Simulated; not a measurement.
# EuAgAs: which magnetic order is lowest, part 2 of 2

Does EuAgAs prefer parallel or opposed moments?

Plane-wave spin-polarised DFT; first run at PBEsol with U = 6 eV on Eu f; each input names its own settings.

So far, largest site moment (μB): step 2 (order 1, typed as ferro ++) 6.93; step 3 (start 2: antiferro +−) 6.94; step 4 (order 3, typed as antiferro q=(0,1/2,0) +−−+) 6.94; step 5 (run 4 (antiferro q=(0,0,1/2) +−+−)) 6.94.

**6. Start 5: antiferro q=(0,1/2,1/2) +−+−**

Level of this step: PBEsol with U = 6 eV on Eu f; plane-wave spin-polarised DFT, collinear, default PAW files, self-consistent single point.

This order needs a doubled cell of 12 atoms.

This run holds the same structure in another cell (b 4.516 → 9.032 Å, c 16.214 → 9.280 Å, α 90.0 → 60.9°, β 90.0 → 104.1°).

Input file input.yaml:

```yaml
crystal:
  lattice:
    - [4.516, 0.0, 0.0]
    - [-4.516, 7.821941447, 0.0]
    - [-2.258, 3.9109707235, 8.107]
  atoms:
    - { symbol: Eu, position: [0.0, 0.0, 0.0], spin: 7.0 }
    - { symbol: Eu, position: [0.0, 0.5, 0.0], spin: -7.0 }
    - { symbol: Eu, position: [0.0, 0.75, 0.5], spin: 7.0 }
    - { symbol: Eu, position: [0.0, 0.25, 0.5], spin: -7.0 }
    - { symbol: Ag, position: [0.3333333333, 0.9583333334, 0.75] }
    - { symbol: Ag, position: [0.3333333333, 0.4583333333, 0.75] }
    - { symbol: Ag, position: [0.6666666667, 0.0416666666, 0.25] }
    - { symbol: Ag, position: [0.6666666667, 0.5416666666, 0.25] }
    - { symbol: As, position: [0.3333333333, 0.2083333333, 0.25] }
    - { symbol: As, position: [0.3333333333, 0.7083333333, 0.25] }
    - { symbol: As, position: [0.6666666667, 0.7916666666, 0.75] }
    - { symbol: As, position: [0.6666666667, 0.2916666666, 0.75] }
magnetization:
  spin_polarized: true
kpoints:
  mp_grid: { grid: [10, 5, 10] }
hamiltonian:
  xc: pbesol
  hubbard:
    sites: [{ species: Eu, l: f, u_eff: 6.0 }]
    projectors: ortho-atomic
scf:
  occupations: { method: fermi_dirac, width: 0.1 }
checkpoint:
  write: ground.run
  compress: false
  write_wavefunctions: false
  write_every: 100000
```

The run is started by

```bash
dft run input.yaml --threads 4 --pin off --max-ram 15360MiB --backend cpu --events-out ev --progress --plain --runs-dir out
```

Numbers of over 12 decimals in the logs are rounded to 6 here.

What it wrote:

```text
Engine: dft, aarch64-unknown-linux-gnu
Pseudopotentials: kind: paw
Pseudopotential: Eu, paw, valence charge 17, recommended cutoff 420 eV (normal), Eu.paw
Pseudopotential: Ag, paw, valence charge 19, recommended cutoff 420 eV (normal), Ag.paw
Pseudopotential: As, paw, valence charge 15, recommended cutoff 420 eV (normal), As.paw
Functional definition: PBEsol
  exchange = pbesol_x
  correlation = pbesol_c
Crystal: 12 atoms, lattice volume = 286.371 Å³
Basis set: ecut = 420 eV, 5581 PW (Γ)
[...]
Mixer restart at iter 2: flushing history
SCF iter   3: F=—  HF=-84007.213727 eV  |F-HF|=—  |Δ(HF+E_count)|=   5.66e-4  Δρ=1.65e-4 (↑1.65e-4 ↓1.64e-4)  dr2=4.12e-4  dr2_m=1.05e-5  M=0.000 μB ∫|m|=28.487 μB  β_m=0.37  ethr=2.04e-7  ⟨swp⟩=2.0  Hψ=49109  notcnv=0  defer=5
SCF iter   4: F=—  HF=-84007.213616 eV  |F-HF|=—  |Δ(HF+E_count)|=   1.11e-4  Δρ=5.60e-5 (↑5.59e-5 ↓5.60e-5)  dr2=9.29e-5  dr2_m=2.94e-7  M=0.000 μB ∫|m|=28.486 μB  β_m=0.68  ethr=2.02e-7  ⟨swp⟩=2.0  Hψ=40378  notcnv=0  defer=24
Error: SIGTERM received: cancelled by the caller after 4 completed SCF iterations
```

Wall time 7.3 min (4 threads of Arm Neoverse V2, shared host); peak memory 6.1 GiB.

The run was cut off at its time limit.

The program's message: “Error: SIGTERM received: cancelled by the caller after 4 completed SCF iterations”

**7. Run 6 (antiferro q=(0,1/2,0) +−+−)**

A self-consistent run from these starting moments shows which magnetic state they lead to.

The cell is doubled to 12 atoms to hold this order.

input.yaml, the sections that differ from step 6:

```yaml
crystal:
  lattice:
    - [4.516, 0.0, 0.0]
    - [-4.516, 7.821941447, 0.0]
    - [0.0, 0.0, 8.107]
  atoms:
    - { symbol: Eu, position: [0.0, 0.0, 0.0], spin: 7.0 }
    - { symbol: Eu, position: [0.0, 0.5, 0.0], spin: -7.0 }
    - { symbol: Eu, position: [0.0, 0.0, 0.5], spin: 7.0 }
    - { symbol: Eu, position: [0.0, 0.5, 0.5], spin: -7.0 }
    - { symbol: Ag, position: [0.3333333333, 0.3333333334, 0.75] }
    - { symbol: Ag, position: [0.3333333333, 0.8333333333, 0.75] }
    - { symbol: Ag, position: [0.6666666667, 0.1666666666, 0.25] }
    - { symbol: Ag, position: [0.6666666667, 0.6666666666, 0.25] }
    - { symbol: As, position: [0.3333333333, 0.3333333334, 0.25] }
    - { symbol: As, position: [0.3333333333, 0.8333333333, 0.25] }
    - { symbol: As, position: [0.6666666667, 0.1666666666, 0.75] }
    - { symbol: As, position: [0.6666666667, 0.6666666666, 0.75] }
kpoints:
  mp_grid: { grid: [10, 5, 6] }
# magnetization, hamiltonian, scf, checkpoint: as in step 6
```

What it wrote:

```text
[...]
Crystal: 12 atoms, lattice volume = 286.371 Å³
Basis set: ecut = 420 eV, 5579 PW (Γ)
Bands: 140, of which v1, the nominal top of the filled ones, is band 102 counted from 1 (101 counted from 0)
Symmetry: 8 space group operations
[...]
k-points: 72 of 300
[...]
Free energy (F): -84007.218285 eV
[...]
Internal energy: -84007.197693 eV  (E = F + TS)
E sigma→0 (E₀):  -84007.207989 eV
Entropy (-TS):   -0.020592 eV (-1.716 meV/atom)
Fermi energy:    12.713399 eV
[...]
Occupation matrices written to <dir>
[key lines of the parts left out:]
SCF converged after 16 iterations (8 of them in the search for the orbital order of the open f shells)
Magnetization: -0.0000 μB (102.0000 up, 102.0000 down)
```

Run time: 5.3 min. Hardware: 4 threads; peak memory 4.4 GiB; 21 min of CPU time.

The run ends antiferromagnetic, with moments up to 6.94 μB, 0.230 meV an atom above the first run in free energy.

**8. Ranking**

Lowest of the starts tried; no proof of the ground state. Ranking, by row:

```tsv
typed order	final state	order kept	energy over the lowest (meV an atom)	energy (meV a magnetic atom)	largest moment (μB)	net moment (μB a cell)	atoms
ferro ++	ferromagnetic	yes	0	0	6.934	14.01	6
antiferro q=(0,0,1/2) +-+-	antiferromagnetic	yes	0.031	0.092	6.939	0	12
antiferro q=(0,1/2,0) +-+-	antiferromagnetic	yes	0.23	0.69	6.94	0	12
antiferro +-	antiferromagnetic	yes	0.271	0.812	6.942	0	6
antiferro q=(0,1/2,0) +--+	antiferromagnetic	yes	0.89	2.671	6.936	0	12
```

**9. Check by the couplings**

Couplings from a run on the lowest state (constrained moments), the nearest shells, then any above a tenth of the largest J:

```tsv
pair	distance (Å)	mean J (meV)	range within the shell (meV)
Eu–Eu	4.05	0.401	0
Eu–Eu	4.52	0.233	0
Eu–Eu	6.07	-0.0543	0
Eu–Eu	7.82	-0.0454	0
Eu–Eu	8.11	0.0196	0
Eu–Eu	8.81	0.0247	0
Eu–Eu	9.03	0.0148	0
Eu–Eu	9.28	-0.00495	0
```

With E = −Σ J e·e over ordered pairs, summed pair by pair out to 11.27 Å, the orders cost (meV a magnetic atom):

```tsv
typed order	self-consistent	from the couplings
ferro ++	0.0	0.0
antiferro q=(0,0,1/2) +-+-	0.1	0.3
antiferro q=(0,1/2,0) +-+-	0.7	0.8
antiferro +-	0.8	1.0
antiferro q=(0,1/2,0) +--+	2.7	2.8
```

**10. Summary of results**

```
lowest state found                : ferromagnetic (typed ferro ++)
largest site moment in that state : 6.93 μB
net moment a cell in that state   : 14.0 μB
next state                        : antiferromagnetic, 0.0919 meV a magnetic atom higher
```

In words: Of the runs that finished, the ferromagnetic state from the start «ferro ++» lies lowest, with moments up to 6.93 μB, 0.092 meV a magnetic atom below the next, an antiferromagnetic state. The two lowest states lie so close that the mesh, the functional or spin–orbit coupling could swap them. The moments on Eu change by no more than 1 % between the orders, so they keep their size. A coupling run on the lowest state with moments reads a negative rotation (-0.015 meV a cell at q = (0.00, 0.00, 0.17) of its cell, a point of a coarse mesh), so another order, collinear or not, may lie lower; for orders in the ranking the self-consistent energies outweigh this reading. The couplings rank the orders as the self-consistent runs do; the largest miss is 0.215 meV, on an order at 0.812 meV. Not in the ranking, since the run did not finish: «antiferro q=(0,1/2,1/2) +−+−». The smearing matters: by the energies extrapolated to zero width, «antiferro q=(0,0,1/2) +−+−» would come first. These are free energies at a smearing of 0.1 eV; extrapolated to zero width the step to the next state is -0.0420 meV a magnetic atom.

What this leaves open: Only free energies at a smearing of 0.1 eV are compared; with states at the Fermi level the differences shift at zero width. Only 5 distinct end states were reached, which is no proof of the ground state: further patterns and wavevectors are not in the ranking. The cell is a database entry; whether it is the phase that this substance takes at low temperature was not checked, so the results belong to this structure alone. The 4f shell is half filled, so it carries no orbital moment to first order.

[Logs and program files are shortened in this print: banners, set-up blocks, solver, clock and traceback lines can be left out without a mark of their own.]

[Logs are printed without paths, hosts, clocks, repeated set-up lines and the standing remarks that a program may print on its own settings, such as how far it seeks lower states.]

[Hosts, paths, dates, database ids (printed as entryN), source tags and the programs' standing remarks are cut or masked in the printed files.]

[Where a cell is said to come from a database of computed structures, the database is the Materials Project.]
